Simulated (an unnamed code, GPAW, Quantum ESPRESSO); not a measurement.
# Angle-resolved view of monolayer TlI, part 4 of 6

How far below the vacuum do the levels of monolayer TlI lie, and where along the normal do they sit? Spin–orbit coupling is left out of the bands unless a step names it.

unnamed code, Quantum ESPRESSO 7.5 and GPAW 26.7.0; DFT, LDA, plane-wave PAW, default files, scalar-relativistic (the session's first sound run).

So far. Step 4 (Layer-resolved bands, DOS and potential): The largest force component on a free atom is 0.070 eV/Å. The relaxation held a dispersion term that this run leaves out, so the two needn't agree; the term doesn't enter the levels.

## Step 7: Projected DOS and spectra

Level of this step: DFT, LDA, plane waves, ultrasoft GBRV pseudopotentials, scalar-relativistic (Quantum ESPRESSO).

projwfc.x splits the states by atom and shell, which the spectra need, since each shell has its own cross section.

projwfc.in reads:

```
&projwfc
  prefix = 'pes'
  outdir = './tmp'
  filpdos = 'pes'
  ngauss = 0
  degauss = 0.00882
  DeltaE = 0.05
  Emin = -30.34
  Emax = 11.66
/
```

Run with:

```sh
$ OMP_NUM_THREADS=1 mpirun -n 4 projwfc.x -in projwfc.in > projwfc.out
```

What it wrote:

```text
[banner, memory and clock lines left out]
Program PROJWFC v.7.5 starts

          URL

     ./tmp/pes.save/

     IMPORTANT: XC functional enforced from input :
     Exchange-correlation= PZ
                           (   1   1   0   0   0   0   0)
     Any further DFT definition will be discarded
     Please, verify this is what you really want

     Check: negative core charge=   -0.000004

     negative rho (up, down):  1.008E-01 0.000E+00

     Gaussian broadening (read from input): ngauss,degauss=   0    0.008820

     Calling projwave ....
     one sub-group per band group will be used

     linear algebra parallelized on   4 procs

  Problem Sizes
  natomwfc =           26
  nx       =           13
  nbnd     =           30
  nkstot   =           16
  npwx     =         3275
  nkb      =           72

     Atomic states used for projection
     (read from pseudopotential files):

     state #   1: atom   1 (Tl ), wfc  1 (l=2 m= 1)
     state #   2: atom   1 (Tl ), wfc  1 (l=2 m= 2)
     state #   3: atom   1 (Tl ), wfc  1 (l=2 m= 3)
     state #   4: atom   1 (Tl ), wfc  1 (l=2 m= 4)
     state #   5: atom   1 (Tl ), wfc  1 (l=2 m= 5)
     state #   6: atom   1 (Tl ), wfc  2 (l=0 m= 1)
     state #   7: atom   1 (Tl ), wfc  3 (l=1 m= 1)
     state #   8: atom   1 (Tl ), wfc  3 (l=1 m= 2)
     state #   9: atom   1 (Tl ), wfc  3 (l=1 m= 3)
     state #  10: atom   2 (I  ), wfc  1 (l=0 m= 1)
     state #  11: atom   2 (I  ), wfc  2 (l=1 m= 1)
     state #  12: atom   2 (I  ), wfc  2 (l=1 m= 2)
     state #  13: atom   2 (I  ), wfc  2 (l=1 m= 3)
     state #  14: atom   3 (I  ), wfc  1 (l=0 m= 1)
     state #  15: atom   3 (I  ), wfc  2 (l=1 m= 1)
     state #  16: atom   3 (I  ), wfc  2 (l=1 m= 2)
     state #  17: atom   3 (I  ), wfc  2 (l=1 m= 3)
     state #  18: atom   4 (Tl ), wfc  1 (l=2 m= 1)
     state #  19: atom   4 (Tl ), wfc  1 (l=2 m= 2)
     state #  20: atom   4 (Tl ), wfc  1 (l=2 m= 3)
     state #  21: atom   4 (Tl ), wfc  1 (l=2 m= 4)
     state #  22: atom   4 (Tl ), wfc  1 (l=2 m= 5)
     state #  23: atom   4 (Tl ), wfc  2 (l=0 m= 1)
     state #  24: atom   4 (Tl ), wfc  3 (l=1 m= 1)
     state #  25: atom   4 (Tl ), wfc  3 (l=1 m= 2)
     state #  26: atom   4 (Tl ), wfc  3 (l=1 m= 3)

 k =   0.0000000000  0.0000000000  0.0000000000
==== e(   1) =   -13.85226 eV ====
     psi = 0.437*[#  10]+0.437*[#  14]+0.042*[#   6]+0.042*[#  23]+0.021*[#   7]
          +0.021*[#  24]
    |psi|^2 = 1.000
==== e(   2) =   -13.67423 eV ====
     psi = 0.422*[#  10]+0.422*[#  14]+0.059*[#   1]+0.059*[#  18]+0.014*[#   7]
          +0.014*[#  24]+0.005*[#   6]+0.005*[#  23]
    |psi|^2 = 1.000
==== e(   3) =   -12.09749 eV ====
     psi = 0.430*[#   1]+0.430*[#  18]+0.067*[#   4]+0.067*[#  21]+0.002*[#  11]
          +0.002*[#  15]
    |psi|^2 = 1.000
==== e(   4) =   -12.06939 eV ====
     psi = 0.482*[#   4]+0.482*[#  21]+0.017*[#   1]+0.017*[#  18]
    |psi|^2 = 1.000
==== e(   5) =   -12.05170 eV ====
     psi = 0.500*[#   5]+0.500*[#  22]
    |psi|^2 = 1.000
==== e(   6) =   -12.05121 eV ====
     psi = 0.500*[#   3]+0.500*[#  20]
    |psi|^2 = 1.000
==== e(   7) =   -12.04520 eV ====
     psi = 0.432*[#   4]+0.432*[#  21]+0.067*[#   1]+0.067*[#  18]
    |psi|^2 = 1.000
==== e(   8) =   -12.04281 eV ====
     psi = 0.499*[#   2]+0.499*[#  19]
    |psi|^2 = 1.000
==== e(   9) =   -12.04131 eV ====
     psi = 0.500*[#   5]+0.500*[#  22]
    |psi|^2 = 1.000
==== e(  10) =   -12.03205 eV ====
     psi = 0.500*[#   3]+0.500*[#  20]
    |psi|^2 = 1.000
==== e(  11) =   -12.01422 eV ====
     psi = 0.500*[#   2]+0.500*[#  19]
    |psi|^2 = 1.000
==== e(  12) =   -11.84884 eV ====
     psi = 0.422*[#   1]+0.422*[#  18]+0.056*[#  10]+0.056*[#  14]+0.018*[#   4]
          +0.018*[#  21]+0.002*[#   7]+0.002*[#  11]+0.002*[#  15]+0.002*[#  24]
          +0.001*[#   6]+0.001*[#  23]
    |psi|^2 = 1.000
==== e(  13) =    -6.73153 eV ====
     psi = 0.429*[#   6]+0.429*[#  23]+0.059*[#  11]+0.059*[#  15]+0.008*[#  10]
          +0.008*[#  14]+0.003*[#   7]+0.003*[#  24]
    |psi|^2 = 0.998
==== e(  14) =    -6.32645 eV ====
     psi = 0.386*[#   6]+0.386*[#  23]+0.055*[#  11]+0.055*[#  15]+0.048*[#  10]
          +0.048*[#  14]+0.009*[#   7]+0.009*[#  24]
    |psi|^2 = 1.000
==== e(  15) =    -4.20087 eV ====
     psi = 0.385*[#  12]+0.385*[#  16]+0.114*[#   8]+0.114*[#  25]
    |psi|^2 = 0.998
==== e(  16) =    -4.01869 eV ====
     psi = 0.303*[#  11]+0.303*[#  15]+0.121*[#   7]+0.121*[#  24]+0.072*[#   6]
          +0.072*[#  23]+0.002*[#   1]+0.002*[#  18]
    |psi|^2 = 0.994
[...]
psi = 0.434*[#  12]+0.434*[#  16]+0.065*[#   8]+0.065*[#  25]
[...]
psi = 0.431*[#  13]+0.431*[#  17]+0.068*[#   9]+0.068*[#  26]
[...]
psi = 0.470*[#  13]+0.470*[#  17]+0.029*[#   9]+0.029*[#  26]
[...]
psi = 0.436*[#  11]+0.436*[#  15]+0.056*[#   6]+0.056*[#  23]+0.004*[#   7]
          +0.004*[#  24]+0.001*[#   1]+0.001*[#  18]
[...]
psi = 0.462*[#   7]+0.462*[#  24]+0.013*[#  10]+0.013*[#  14]+0.006*[#   6]
          +0.006*[#  23]+0.001*[#  11]+0.001*[#  15]
[...]
psi = 0.216*[#   7]+0.216*[#  24]+0.079*[#  11]+0.079*[#  15]+0.008*[#  10]
          +0.008*[#  14]
[...]
psi = 0.122*[#   7]+0.122*[#  24]+0.053*[#  11]+0.053*[#  15]+0.005*[#  10]
          +0.005*[#  14]
[...]
psi = 0.423*[#   8]+0.423*[#  25]+0.063*[#  12]+0.063*[#  16]
[...]
psi = 0.461*[#   9]+0.461*[#  26]+0.028*[#  13]+0.028*[#  17]
[...]
psi = 0.006*[#   7]+0.006*[#  24]
[...]
psi = 0.421*[#   9]+0.421*[#  26]+0.068*[#  13]+0.068*[#  17]
[...]
psi = 0.370*[#   8]+0.370*[#  25]+0.111*[#  12]+0.111*[#  16]
[...]
psi = 0.005*[#   7]+0.005*[#  24]+0.004*[#  11]+0.004*[#  15]
[...]
k =   0.0000000000  0.1911013858  0.0000000000
[...]
psi = 0.428*[#  10]+0.428*[#  14]+0.031*[#   6]+0.031*[#  23]+0.020*[#   9]
          +0.020*[#  26]+0.018*[#   7]+0.018*[#  24]
[...]
psi = 0.419*[#  10]+0.419*[#  14]+0.054*[#   1]+0.054*[#  18]+0.013*[#   7]
          +0.013*[#  24]+0.011*[#   9]+0.011*[#  26]+0.002*[#   6]+0.002*[#  23]

[...]
psi = 0.466*[#   1]+0.466*[#  18]+0.029*[#   4]+0.029*[#  21]+0.002*[#  11]
          +0.002*[#  15]+0.002*[#   3]+0.002*[#  20]
[...]
psi = 0.487*[#   5]+0.487*[#  22]+0.012*[#   2]+0.012*[#  19]+0.001*[#  12]
          +0.001*[#  16]
[...]
k =   0.1666666667  0.3822027717  0.0000000000
[...]
+0.007*[#   1]+0.007*[#  18]+0.005*[#   8]+0.005*[#  25]
[...]
+0.001*[#  10]+0.001*[#  14]+0.001*[#  13]+0.001*[#  17]
[...]
+0.007*[#  10]+0.007*[#  14]+0.001*[#  12]+0.001*[#  16]
[...]
+0.001*[#   5]+0.001*[#  22]+0.001*[#   7]+0.001*[#  24]
[...]
+0.019*[#   7]+0.019*[#  24]+0.002*[#   9]+0.002*[#  26]
[...]
+0.001*[#   8]+0.001*[#  25]+0.001*[#   9]+0.001*[#  26]
[...]
+0.004*[#   6]+0.004*[#  23]+0.001*[#  12]+0.001*[#  16]
[...]
+0.008*[#  13]+0.008*[#  17]+0.003*[#   6]+0.003*[#  23]
[...]
+0.013*[#  12]+0.013*[#  16]+0.001*[#  10]+0.001*[#  14]
[...]
k =   0.1666666667 -0.5733041575  0.0000000000
[...]
+0.002*[#   9]+0.002*[#  26]+0.002*[#   3]+0.002*[#  20]
[...]
psi = 0.004*[#   9]+0.004*[#  26]
[...]
psi = 0.004*[#   9]+0.004*[#  26]
[...]
k =   0.3333333333  0.0000000000  0.0000000000
[...]
k =   0.3333333333  0.1911013858  0.0000000000
[...]
psi = 0.002*[#   9]+0.002*[#  26]
[...]
k =   0.3333333333  0.3822027717  0.0000000000
[...]
psi = 0.001*[#   9]+0.001*[#  26]
[...]
k =   0.3333333333 -0.5733041575  0.0000000000
[...]
psi = 0.004*[#   7]+0.004*[#  24]
[...]
psi = 0.004*[#   7]+0.004*[#  24]
[...]
k =  -0.5000000000  0.0000000000  0.0000000000
[...]
k =  -0.5000000000  0.1911013858  0.0000000000
[...]
+0.004*[#   6]+0.004*[#  23]
[...]
+0.004*[#   6]+0.004*[#  23]
[...]
k =  -0.5000000000  0.3822027717  0.0000000000
[...]
+0.004*[#   6]+0.004*[#  23]
[...]
+0.004*[#   6]+0.004*[#  23]
[...]
+0.001*[#  11]+0.001*[#  15]
[...]
+0.001*[#  11]+0.001*[#  15]
[...]
+0.001*[#  19]+0.001*[#  24]
[...]
+0.001*[#  19]+0.001*[#  24]
[...]
+0.013*[#  11]+0.013*[#  15]+0.002*[#  10]+0.002*[#  14]
[...]
+0.013*[#  11]+0.013*[#  15]+0.002*[#  10]+0.002*[#  14]
[...]
+0.006*[#  13]+0.006*[#  17]+0.003*[#   8]+0.003*[#  25]
[...]
+0.006*[#  13]+0.006*[#  17]+0.003*[#   8]+0.003*[#  25]
[...]
+0.001*[#  23]
[...]
+0.038*[#  15]+0.033*[#   8]+0.033*[#  25]+0.017*[#  10]+0.017*[#  14]
          +0.011*[#  12]+0.011*[#  16]+0.009*[#  13]+0.009*[#  17]+0.001*[#   6]
          +0.001*[#  23]
[...]
+0.081*[#  24]+0.052*[#   8]+0.052*[#  25]+0.015*[#  11]+0.015*[#  15]
          +0.005*[#  13]+0.005*[#  17]+0.001*[#   6]+0.001*[#  23]
[...]
+0.081*[#  24]+0.052*[#   8]+0.052*[#  25]+0.015*[#  11]+0.015*[#  15]
          +0.005*[#  13]+0.005*[#  17]+0.001*[#   6]+0.001*[#  23]
[...]
+0.060*[#  26]+0.036*[#  12]+0.036*[#  16]+0.008*[#  10]+0.008*[#  14]
          +0.008*[#   7]+0.008*[#  24]+0.002*[#  11]+0.002*[#  15]
[...]
+0.060*[#  26]+0.036*[#  12]+0.036*[#  16]+0.008*[#  10]+0.008*[#  14]
          +0.008*[#   7]+0.008*[#  24]+0.002*[#  11]+0.002*[#  15]
[...]
+0.001*[#  17]
[...]
+0.001*[#  17]
[...]
psi = 0.002*[#   7]+0.002*[#  24]
[...]
psi = 0.002*[#   7]+0.002*[#  24]
[...]
k =  -0.5000000000 -0.5733041575  0.0000000000
[...]
+0.017*[#  18]+0.013*[#   7]+0.013*[#  24]+0.004*[#   6]+0.004*[#  23]

[...]
+0.017*[#  18]+0.013*[#   7]+0.013*[#  24]+0.004*[#   6]+0.004*[#  23]

[...]
+0.002*[#  15]
[...]
+0.002*[#  15]
[...]
psi = 0.404*[#   3]+0.404*[#  20]+0.096*[#   2]+0.096*[#  19]
[...]
psi = 0.404*[#   3]+0.404*[#  20]+0.096*[#   2]+0.096*[#  19]
[...]
psi = 0.404*[#   2]+0.404*[#  19]+0.096*[#   3]+0.096*[#  20]
[...]
psi = 0.404*[#   2]+0.404*[#  19]+0.096*[#   3]+0.096*[#  20]
[...]
psi = 0.499*[#   4]+0.499*[#  21]
[...]
psi = 0.499*[#   4]+0.499*[#  21]
[...]
+0.005*[#  14]
[...]
+0.005*[#  14]
[...]
psi = 0.387*[#  11]+0.387*[#  15]+0.056*[#   6]+0.056*[#  23]+0.053*[#   7]
          +0.053*[#  24]+0.001*[#   1]+0.001*[#  18]
[...]
psi = 0.387*[#  11]+0.387*[#  15]+0.056*[#   6]+0.056*[#  23]+0.053*[#   7]
          +0.053*[#  24]+0.001*[#   1]+0.001*[#  18]
[...]
psi = 0.418*[#   7]+0.418*[#  24]+0.051*[#  11]+0.051*[#  15]+0.013*[#  10]
          +0.013*[#  14]+0.002*[#   6]+0.002*[#  23]
[...]
psi = 0.418*[#   7]+0.418*[#  24]+0.051*[#  11]+0.051*[#  15]+0.013*[#  10]
          +0.013*[#  14]+0.002*[#   6]+0.002*[#  23]
[...]
==== e(  23) =     2.68597 eV ====
     psi = 0.313*[#   9]+0.313*[#  26]+0.123*[#  12]+0.123*[#  16]+0.046*[#   8]
          +0.046*[#  25]+0.005*[#  13]+0.005*[#  17]
    |psi|^2 = 0.976
==== e(  24) =     2.68597 eV ====
     psi = 0.313*[#   9]+0.313*[#  26]+0.123*[#  12]+0.123*[#  16]+0.046*[#   8]
          +0.046*[#  25]+0.005*[#  13]+0.005*[#  17]
    |psi|^2 = 0.976
==== e(  25) =     3.65402 eV ====
     psi = 0.005*[#   8]+0.005*[#  25]+0.002*[#   9]+0.002*[#  26]
    |psi|^2 = 0.016
==== e(  26) =     3.65403 eV ====
     psi = 0.005*[#   8]+0.005*[#  25]+0.002*[#   9]+0.002*[#  26]
    |psi|^2 = 0.016
==== e(  27) =     3.89117 eV ====
     psi = 0.304*[#   8]+0.304*[#  25]+0.122*[#  13]+0.122*[#  17]+0.028*[#   9]
          +0.028*[#  26]+0.026*[#  12]+0.026*[#  16]
    |psi|^2 = 0.959
==== e(  28) =     3.89117 eV ====
     psi = 0.304*[#   8]+0.304*[#  25]+0.122*[#  13]+0.122*[#  17]+0.028*[#   9]
          +0.028*[#  26]+0.026*[#  12]+0.026*[#  16]
    |psi|^2 = 0.959
==== e(  29) =     5.69548 eV ====
     psi = 0.006*[#   8]+0.006*[#  25]+0.004*[#  13]+0.004*[#  17]
    |psi|^2 = 0.021
==== e(  30) =     5.69652 eV ====
     psi = 0.005*[#   8]+0.005*[#  25]+0.004*[#  13]+0.004*[#  17]
    |psi|^2 = 0.021

Lowdin Charges:

     Atom #   1: total charge =  12.9457, s =  1.9598,
     Atom #   1: total charge =  12.9457, p =  0.9882, pz=  0.3169, px=  0.3562, py=  0.3151,
     Atom #   1: total charge =  12.9457, d =  9.9977, dz2=  1.9990, dxz=  1.9998, dyz=  1.9998, dx2-y2=  1.9997, dxy=  1.9993,
     Atom #   2: total charge =   7.0287, s =  1.8501,
     Atom #   2: total charge =   7.0287, p =  5.1786, pz=  1.7389, px=  1.6947, py=  1.7450,
     Atom #   2: total charge =   7.0287, d =  0.0000, dz2=  0.0000, dxz=  0.0000, dyz=  0.0000, dx2-y2=  0.0000, dxy=  0.0000,
     Atom #   3: total charge =   7.0287, s =  1.8501,
     Atom #   3: total charge =   7.0287, p =  5.1786, pz=  1.7389, px=  1.6947, py=  1.7450,
     Atom #   3: total charge =   7.0287, d =  0.0000, dz2=  0.0000, dxz=  0.0000, dyz=  0.0000, dx2-y2=  0.0000, dxy=  0.0000,
     Atom #   4: total charge =  12.9457, s =  1.9598,
     Atom #   4: total charge =  12.9457, p =  0.9882, pz=  0.3169, px=  0.3562, py=  0.3151,
     Atom #   4: total charge =  12.9457, d =  9.9977, dz2=  1.9990, dxz=  1.9998, dyz=  1.9998, dx2-y2=  1.9997, dxy=  1.9993,
     Spilling Parameter:   0.0013
```

This step gave:

| Item | Value |
| --- | --- |
| gap from the DOS mesh | 2.099 eV |

The DOS has structure finer than the step of the table below, so its rows give means over 0.5 eV, whole bins alone (the curve runs from -12.2 to 5.49 eV). Peaks (eV: height): total -11.71: 14.3, -10.11: 71; Tl 5d -10.11: 70.6; I 5p -5.01: 1.54, -1.71: 5.67, -1.31: 6.89, -0.51: 5.35; Tl 6s -4.91: 5.37, -0.51: 1.36; I 5s -11.71: 12.0.

Table of DOS by E, zero at the valence-band maximum; means over each step; values in states/eV/cell:

| E (eV) | total | Tl 5d | I 5p | Tl 6s | I 5s | Tl 6p |
| --- | --- | --- | --- | --- | --- | --- |
| -11.5 | 5.72 | 0.405 | 0.00514 | 0.0645 | 4.77 | 0.465 |
| -11.0 | 5.1e-4 | 0 | 0 | 0 | 4.2e-4 | 4.3e-5 |
| -10.5 | 1.69 | 1.69 | 0.00432 | 1.6e-4 | 0.00276 | 6.6e-4 |
| -10.0 | 37.9 | 37.3 | 0.0754 | 0.00620 | 0.435 | 0.0429 |
| -9.5 | 0.396 | 0.362 | 8.6e-4 | 3.0e-4 | 0.0309 | 0.00197 |
| -9.0 | 0 | 0 | 0 | 0 | 0 | 0 |
| -8.5 | 0 | 0 | 0 | 0 | 0 | 0 |
| -8.0 | 0 | 0 | 0 | 0 | 0 | 0 |
| -7.5 | 0 | 0 | 0 | 0 | 0 | 0 |
| -7.0 | 0 | 0 | 0 | 0 | 0 | 0 |
| -6.5 | 0 | 0 | 0 | 0 | 0 | 0 |
| -6.0 | 0 | 0 | 9.8e-6 | 2.4e-5 | 0 | 0 |
| -5.5 | 0.751 | 0.00105 | 0.198 | 0.535 | 0.00655 | 0.00878 |
| -5.0 | 5.43 | 0.00634 | 1.21 | 4.04 | 0.0964 | 0.0768 |
| -4.5 | 1.79 | 0.00152 | 0.309 | 1.37 | 0.0815 | 0.0281 |
| -4.0 | 0.0242 | 0 | 0.00275 | 0.0187 | 0.00227 | 4.4e-4 |
| -3.5 | 0 | 0 | 0 | 0 | 0 | 0 |
| -3.0 | 0.224 | 3.2e-4 | 0.148 | 2.3e-4 | 2.6e-5 | 0.0743 |
| -2.5 | 1.60 | 0.00381 | 1.10 | 0.0353 | 0.00301 | 0.453 |
| -2.0 | 4.25 | 0.0141 | 3.18 | 0.132 | 0.00928 | 0.893 |
| -1.5 | 6.72 | 0.0257 | 5.63 | 0.110 | 0.0168 | 0.917 |
| -1.0 | 5.63 | 0.0201 | 4.72 | 0.403 | 0.0103 | 0.467 |
| -0.5 | 4.99 | 0.0102 | 3.72 | 0.922 | 0.0118 | 0.302 |
| 0.0 | 0.591 | 9.9e-4 | 0.419 | 0.136 | 0.00205 | 0.0301 |
| 0.5 | 0.00229 | 0 | 0.00154 | 6.1e-4 | 0 | 1.2e-4 |
| 1.0 | 0 | 0 | 0 | 0 | 0 | 0 |
| 1.5 | 7.1e-5 | 0 | 0 | 0 | 0 | 5.9e-5 |
| 2.0 | 0.206 | 0 | 0.00940 | 2.8e-4 | 0.0196 | 0.170 |
| 2.5 | 1.27 | 3.9e-4 | 0.0622 | 0.0116 | 0.101 | 1.05 |
| 3.0 | 3.54 | 5.7e-4 | 0.168 | 0.0406 | 0.217 | 3.00 |
| 3.5 | 2.80 | 6.6e-4 | 0.193 | 0.0145 | 0.0927 | 2.37 |
| 4.0 | 6.24 | 0.00177 | 0.762 | 0.0305 | 0.0942 | 5.03 |
| 4.5 | 5.03 | 0.00113 | 0.823 | 0.0246 | 0.0288 | 3.71 |
| 5.0 | 3.92 | 6.0e-4 | 0.633 | 0.00455 | 0.0145 | 2.44 |

(Continued in part 5 of 6.)

[Logs are printed without paths, hosts, clocks, repeated set-up lines and the standing remarks that a program may print on its own settings, such as how far it seeks lower states.]

[Hosts, paths, dates, database ids (printed as entryN), source tags and the programs' standing remarks are cut or masked in the printed files.]

[Maps of the electrostatic potential energy from the unnamed code leave out the sawtooth potential of an applied field or a dipole correction, so their vacuum need not be flat; work functions include it.]
